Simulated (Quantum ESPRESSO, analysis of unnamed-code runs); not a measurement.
# Exciting NV (−1) in C (Fd-3m) with typed occupations (Quantum ESPRESSO), part 2 of 2

What does it cost to excite NV (−1) in C (Fd-3m), and how much of it does the lattice take up? Model: a cell of 64 host atoms with 1 site emptied and 1 N put on a site of the host.

Quantum ESPRESSO 7.5; Quantum ESPRESSO plane-wave DFT, PBE, GBRV 1.5 PBE potentials; Delta-SCF excited state of a defect supercell.

So far: The structure; Relaxation of the ground state.

## (3) Relaxation with one electron moved

Level of this step: Quantum ESPRESSO plane-wave DFT, PBE, GBRV 1.5 PBE potentials; Delta-SCF by typed occupations, relaxation of all atoms (Quantum ESPRESSO).

With occupations typed band by band, the forces are those of the excited state. The program orders bands by energy in each iteration, so the occupations follow the order, not the orbital.

One spin-down electron is taken from band 126 and put into bands 127 to 128, in equal parts; the levels lie 1.83 eV apart.

File pw.in:

```
&CONTROL
  calculation = 'relax'
  prefix = 'pwscf'
  outdir = './tmp'
  pseudo_dir = './pseudo'
  tprnfor = .true.
  disk_io = 'low'
  nstep = 90
  forc_conv_thr = 0.00047
  etot_conv_thr = 0.0001
/
&SYSTEM
  ibrav = 0
  nat = 63
  ntyp = 2
  ecutwfc = 45
  ecutrho = 360
  nbnd = 136
  occupations = 'from_input'
  nspin = 2
  starting_magnetization(1) = 0.125
  starting_magnetization(2) = 0.1
  tot_charge = -1
  nosym = .true.
/
&ELECTRONS
  conv_thr = 6d-08
  electron_maxstep = 140
  mixing_beta = 0.25
  startingpot = 'file'
  startingwfc = 'file'
/
&IONS
  ion_dynamics = 'bfgs'
/
ATOMIC_SPECIES
C     12.0110 c_pbe_v1.2.uspp.F.UPF
N     14.0070 n_pbe_v1.2.uspp.F.UPF
CELL_PARAMETERS angstrom
   7.1418918431    0.0000000000    0.0000000000
   0.0000000000    7.1418918431    0.0000000000
   0.0000000000    0.0000000000    7.1418918431
ATOMIC_POSITIONS angstrom
C     -0.0053375491   -0.0014777001   -0.0006947062
C      0.0027220507    1.7873466144    1.7908892567
[... 13 atom lines left out ...]
N      2.5823354912    2.5863179316    4.5533758889
[... 6 atom lines left out ...]
C      2.6166253503    4.5399485121    2.5996472970
[... 14 atom lines left out ...]
C      4.5360302962    2.6207355560    2.5996852982
[... 5 atom lines left out ...]
C      5.3376469637    1.8023101259    3.5581930879
[... 13 atom lines left out ...]
C      5.3377093762    3.5813632710    5.3373514933
[... 1 atom line left out ...]
C      4.5359787934    4.5398799133    4.5189137151
[... 2 atom lines left out ...]
C      6.2542761018    6.2581586129    4.4551657638
K_POINTS gamma
OCCUPATIONS
1 1 1 1 1 1 1 1 1 1
1 1 1 1 1 1 1 1 1 1
1 1 1 1 1 1 1 1 1 1
1 1 1 1 1 1 1 1 1 1
1 1 1 1 1 1 1 1 1 1
1 1 1 1 1 1 1 1 1 1
1 1 1 1 1 1 1 1 1 1
1 1 1 1 1 1 1 1 1 1
1 1 1 1 1 1 1 1 1 1
1 1 1 1 1 1 1 1 1 1
1 1 1 1 1 1 1 1 1 1
1 1 1 1 1 1 1 1 1 1
1 1 1 1 1 1 1 1 0 0
0 0 0 0 0 0

1 1 1 1 1 1 1 1 1 1
1 1 1 1 1 1 1 1 1 1
1 1 1 1 1 1 1 1 1 1
1 1 1 1 1 1 1 1 1 1
1 1 1 1 1 1 1 1 1 1
1 1 1 1 1 1 1 1 1 1
1 1 1 1 1 1 1 1 1 1
1 1 1 1 1 1 1 1 1 1
1 1 1 1 1 1 1 1 1 1
1 1 1 1 1 1 1 1 1 1
1 1 1 1 1 1 1 1 1 1
1 1 1 1 1 1 1 1 1 1
1 1 1 1 1 0 0.5 0.5 0 0
0 0 0 0 0 0
```

Command:

```
> OMP_NUM_THREADS=1 mpirun -n 4 pw.x -in pw.in > pw.out
```

What it wrote:

```text
[shortened: banners, details of potentials and solvers, and blank lines are left out]
[banner, memory and clock lines left out]
     gamma-point specific algorithms are used
     bravais-lattice index     =            0
     lattice parameter (alat)  =      13.4962  a.u.
     unit-cell volume          =    2458.3086 (a.u.)^3
     number of atoms/cell      =           63
     number of atomic types    =            2
     number of electrons       =       254.00
     number of Kohn-Sham states=          136
     kinetic-energy cutoff     =      45.0000  Ry
     charge density cutoff     =     360.0000  Ry
     scf convergence threshold =      6.0E-08
     mixing beta               =       0.2500
     number of iterations used =            8  plain     mixing
     energy convergence thresh.=      1.0E-04
     force convergence thresh. =      4.7E-04
     Exchange-correlation= SLA  PW   PBE  PBE
                           (   1   4   3   4   0   0   0)
     nstep                     =           90
     crystal axes: (cart. coord. in units of alat)
               a(1) = (   1.000000   0.000000   0.000000 )
               a(2) = (   0.000000   1.000000   0.000000 )
               a(3) = (   0.000000   0.000000   1.000000 )
     PseudoPot. # 1 for C  read from file:
     c_pbe_v1.2.uspp.F.UPF
     Pseudo is Ultrasoft + core correction, Zval =  4.0
     PseudoPot. # 2 for N  read from file:
     n_pbe_v1.2.uspp.F.UPF
     Pseudo is Ultrasoft + core correction, Zval =  5.0
     atomic species   valence    mass     pseudopotential
     C                 4.00    12.01100     C ( 1.00)
     N                 5.00    14.00700     N ( 1.00)
     Starting magnetic structure
     atomic species   magnetization
     C               0.125
     N               0.100
     No symmetry found
     site n.     atom                  positions (alat units)
         1        C      tau(   1) = (  -0.0007474  -0.0002069  -0.0000973  )
[...]
number of k points=     1
                       cart. coord. in units 2pi/alat
        k(    1) = (   0.0000000   0.0000000   0.0000000), wk =   1.0000000
     Dense  grid:   141621 G-vectors     FFT dimensions: (  81,  81,  81)
     Smooth grid:    50189 G-vectors     FFT dimensions: (  60,  60,  60)
     Occupations read from input
      Spin-up
        1.0000   1.0000   1.0000   1.0000   1.0000   1.0000   1.0000   1.0000
[...]
Spin-down
        1.0000   1.0000   1.0000   1.0000   1.0000   1.0000   1.0000   1.0000
[...]
Generating pointlists ...
     new r_m :   0.0850 (alat units)  1.1473 (a.u.) for type    1
     new r_m :   0.0850 (alat units)  1.1473 (a.u.) for type    2
     The initial density is read from file :
     ./tmp/pwscf.save/charge-density
[...]
-8.6850  -7.3405  -6.2796  -6.2796  -6.1298  -6.1298  -5.8907  -5.0610
[...]
k = 0.0000 0.0000 0.0000 (  6267 PWs)   bands (ev):
    -8.6337  -7.2462  -6.2587  -6.2586  -6.0969  -6.0968  -5.8547  -5.0117
[...]
highest occupied, lowest unoccupied level (ev):    15.1294   14.1365
!    total energy              =    -729.93847500 Ry
     estimated scf accuracy    <       0.00000005 Ry
[...]
total magnetization       =     2.00 Bohr mag/cell
     absolute magnetization    =     2.20 Bohr mag/cell
     convergence has been achieved in  11 iterations
     Forces acting on atoms (cartesian axes, Ry/au):
     atom    1 type  1   force =     0.00142907    0.00149094   -0.00159482
[...]
Total force =     0.118929     Total SCF correction =     0.000539
[...]
number of scf cycles    =   1
     number of bfgs steps    =   0
     energy             new  =    -729.9384750025 Ry
     new trust radius        =       0.0460306315 bohr
[...]
ATOMIC_POSITIONS (angstrom)
C               -0.0045813187       -0.0006887299       -0.0015386510
[...]
Self-consistent Calculation
[...]
k = 0.0000 0.0000 0.0000 (  6267 PWs)   bands (ev):
[...]
k = 0.0000 0.0000 0.0000 (  6267 PWs)   bands (ev):
[...]
highest occupied, lowest unoccupied level (ev):    15.0498   14.3075
!    total energy              =    -729.94814255 Ry
[...]
convergence has been achieved in   8 iterations
     Forces acting on atoms (cartesian axes, Ry/au):
[...]
Total force =     0.004221     Total SCF correction =     0.000052
[...]
number of scf cycles    =   6
     number of bfgs steps    =   5
     energy             old  =    -729.9480437387 Ry
     energy             new  =    -729.9481425466 Ry
     CASE: energy            _new < energy            _old
     new trust radius        =       0.0018374131 bohr
[...]
ATOMIC_POSITIONS (angstrom)
[...]
Self-consistent Calculation
[...]
k = 0.0000 0.0000 0.0000 (  6267 PWs)   bands (ev):
    -8.6420  -7.2478  -6.2908  -6.2908  -6.1490  -6.1490  -5.8920  -5.0406
[...]
k = 0.0000 0.0000 0.0000 (  6267 PWs)   bands (ev):
    -8.5960  -7.1556  -6.2686  -6.2686  -6.1130  -6.1130  -5.8558  -4.9905
[...]
highest occupied, lowest unoccupied level (ev):    15.0503   14.3070
!    total energy              =    -729.94815995 Ry
[...]
convergence has been achieved in   7 iterations
     Forces acting on atoms (cartesian axes, Ry/au):
     atom    1 type  1   force =    -0.00019032   -0.00019099    0.00019072
[...]
Total force =     0.002360     Total SCF correction =     0.000031
[...]
bfgs converged in   7 scf cycles and   6 bfgs steps
[...]
End of BFGS Geometry Optimization
     Final energy             =    -729.9481599538 Ry
[...]
ATOMIC_POSITIONS (angstrom)
C               -0.0067941822       -0.0028985261        0.0006156493
```

Relaxation path:

```tsv
step	energy less that of the first step (eV)
0	0.0000
1	-0.0859
2	-0.1137
3	-0.1275
4	-0.1302
5	-0.1315
6	-0.1318
```

The atoms that moved most (Å):

```tsv
atom	dx	dy	dz	length
C38	0.015	-0.042	-0.015	0.048
C60	0.015	0.015	0.042	0.048
C23	-0.042	0.015	-0.015	0.047
N16	0.021	0.021	-0.021	0.037
C27	0.010	0.017	-0.010	0.022
C42	0.017	0.010	-0.010	0.022
C12	0.010	0.010	-0.017	0.022
C34	0.009	-0.010	-0.008	0.016
```

From the first step to the last the energy fell by 0.132 eV, and the largest move was 0.048 Å (C38 and 2 other atoms alike).

## (4) Single points along the line

The straight line between the two minima reduces the change of structure to one coordinate; points past both ends test how harmonic the wells are.

R(λ) = R₀ + λ (R₁ − R₀), centre of mass held: λ = 0 is the minimum of the ground state, λ = 1 that of the excited state. One of the runs, excited state at λ = 0:

Edit pw.in of step 3 so:

```diff
@@ -1,3 +1,3 @@
 &CONTROL
-  calculation = 'relax'
+  calculation = 'scf'
   prefix = 'pwscf'
@@ -7,5 +7,2 @@
   disk_io = 'low'
-  nstep = 90
-  forc_conv_thr = 0.00047
-  etot_conv_thr = 0.0001
 /
@@ -31,5 +28,2 @@
   startingwfc = 'file'
-/
-&IONS
-  ion_dynamics = 'bfgs'
 /
```

What it wrote:

```text
[shortened: banners, details of potentials and solvers, and blank lines are left out]
[banner, memory and clock lines left out]
     gamma-point specific algorithms are used
     bravais-lattice index     =            0
     lattice parameter (alat)  =      13.4962  a.u.
     unit-cell volume          =    2458.3086 (a.u.)^3
     number of atoms/cell      =           63
     number of atomic types    =            2
     number of electrons       =       254.00
     number of Kohn-Sham states=          136
     kinetic-energy cutoff     =      45.0000  Ry
     charge density cutoff     =     360.0000  Ry
     scf convergence threshold =      6.0E-08
     mixing beta               =       0.2500
     number of iterations used =            8  plain     mixing
     Exchange-correlation= SLA  PW   PBE  PBE
                           (   1   4   3   4   0   0   0)
     crystal axes: (cart. coord. in units of alat)
               a(1) = (   1.000000   0.000000   0.000000 )
[...]
total energy              =    -729.92072524 Ry
     estimated scf accuracy    <       0.52569864 Ry
     total magnetization       =     2.00 Bohr mag/cell
[...]
iteration # 11     ecut=    45.00 Ry     beta= 0.25
[...]
k = 0.0000 0.0000 0.0000 (  6267 PWs)   bands (ev):
    -8.6850  -7.3406  -6.2796  -6.2796  -6.1299  -6.1298  -5.8908  -5.0610
[...]
k = 0.0000 0.0000 0.0000 (  6267 PWs)   bands (ev):
    -8.6337  -7.2460  -6.2587  -6.2586  -6.0969  -6.0968  -5.8548  -5.0117
[...]
highest occupied, lowest unoccupied level (ev):    15.1300   14.1360
!    total energy              =    -729.93847502 Ry
     estimated scf accuracy    <       0.00000005 Ry
[...]
total magnetization       =     2.00 Bohr mag/cell
     absolute magnetization    =     2.20 Bohr mag/cell
     convergence has been achieved in  11 iterations
     Forces acting on atoms (cartesian axes, Ry/au):
     atom    1 type  1   force =     0.00142993    0.00149197   -0.00159580
[...]
Total force =     0.118972     Total SCF correction =     0.000509
```

Energies over each state's relaxed minimum (eV):

```tsv
λ	Q (amu½ Å)	excited state	ground state
-0.4	-0.161	0.2592	0.0185
0	0.000	0.1318	0.0000
0.5	0.201	0.0326	0.0309
1	0.403	0.0000	0.1216
1.4	0.564	0.0217	0.2368
```

## (5) Configuration-coordinate diagram

Each curve is fitted by a parabola E = ½ Ω² Q² through its minimum; S = relaxation energy / ħΩ.

ΔQ = 0.403 amu½ Å, ΔR = 0.115 Å, modal mass 12.2 amu.

```tsv
state	ħΩ (meV)	relaxation energy (eV)	S	largest miss (meV)
excited state	82.5	0.132	1.60	0.5
ground state	78.9	0.122	1.54	0.9
```

## (6) Outcome

| Item | Value |
| --- | --- |
| relaxed excitation energy (PBE) | 1.75 eV |
| vertical energy up | 1.88 eV |
| vertical energy down | 1.63 eV |
| ΔQ | 0.40 amu½ Å |
| Huang–Rhys factor on the line (ground state) | 1.5 |
| zero-phonon line (PBE), computed and measured | 1.747 and 1.945 eV |

What this shows: The relaxed excitation costs 1.75 eV, with vertical energies of 1.88 eV up and 1.63 eV down. From the minimum of the ground state to that of the excited state the largest moves are 0.04 to 0.05 Å, by 3 C and 1 N atoms, 1.7 Å from the defect's centre. The vertical energy up is 0.05 eV above the difference of the two Kohn–Sham levels. Both levels gather near the centre or stand apart from the bands in the table of levels, so this is read as a transition between defect levels. The occupation is shared over close levels; a relaxation onto one of them, such as a Jahn–Teller distortion, wasn't tried, so ΔQ and S leave it out. Against the measured 1.945 eV (arxiv:1807.08889), the computed zero-phonon line (PBE) is 1.747 eV: 0.198 eV too low (10 %). No dipole was computed. Other multiplets of this configuration, such as singlets, are out of reach. Limits: one start from small random displacements, which can miss a deeper distorted minimum; one cell of 63 atoms at the zone centre, images 7.1 Å apart; that one point can miss the host's band edges, so a level near an edge may be bound by the sampling alone; PBE makes the gap too small and tends to spread out bound carriers.

[Logs are printed without paths, hosts, clocks, repeated set-up lines and the standing remarks that a program may print on its own settings, such as how far it seeks lower states.]

[Hosts, paths, dates, database ids (printed as entryN), source tags and the programs' standing remarks are cut or masked in the printed files.]
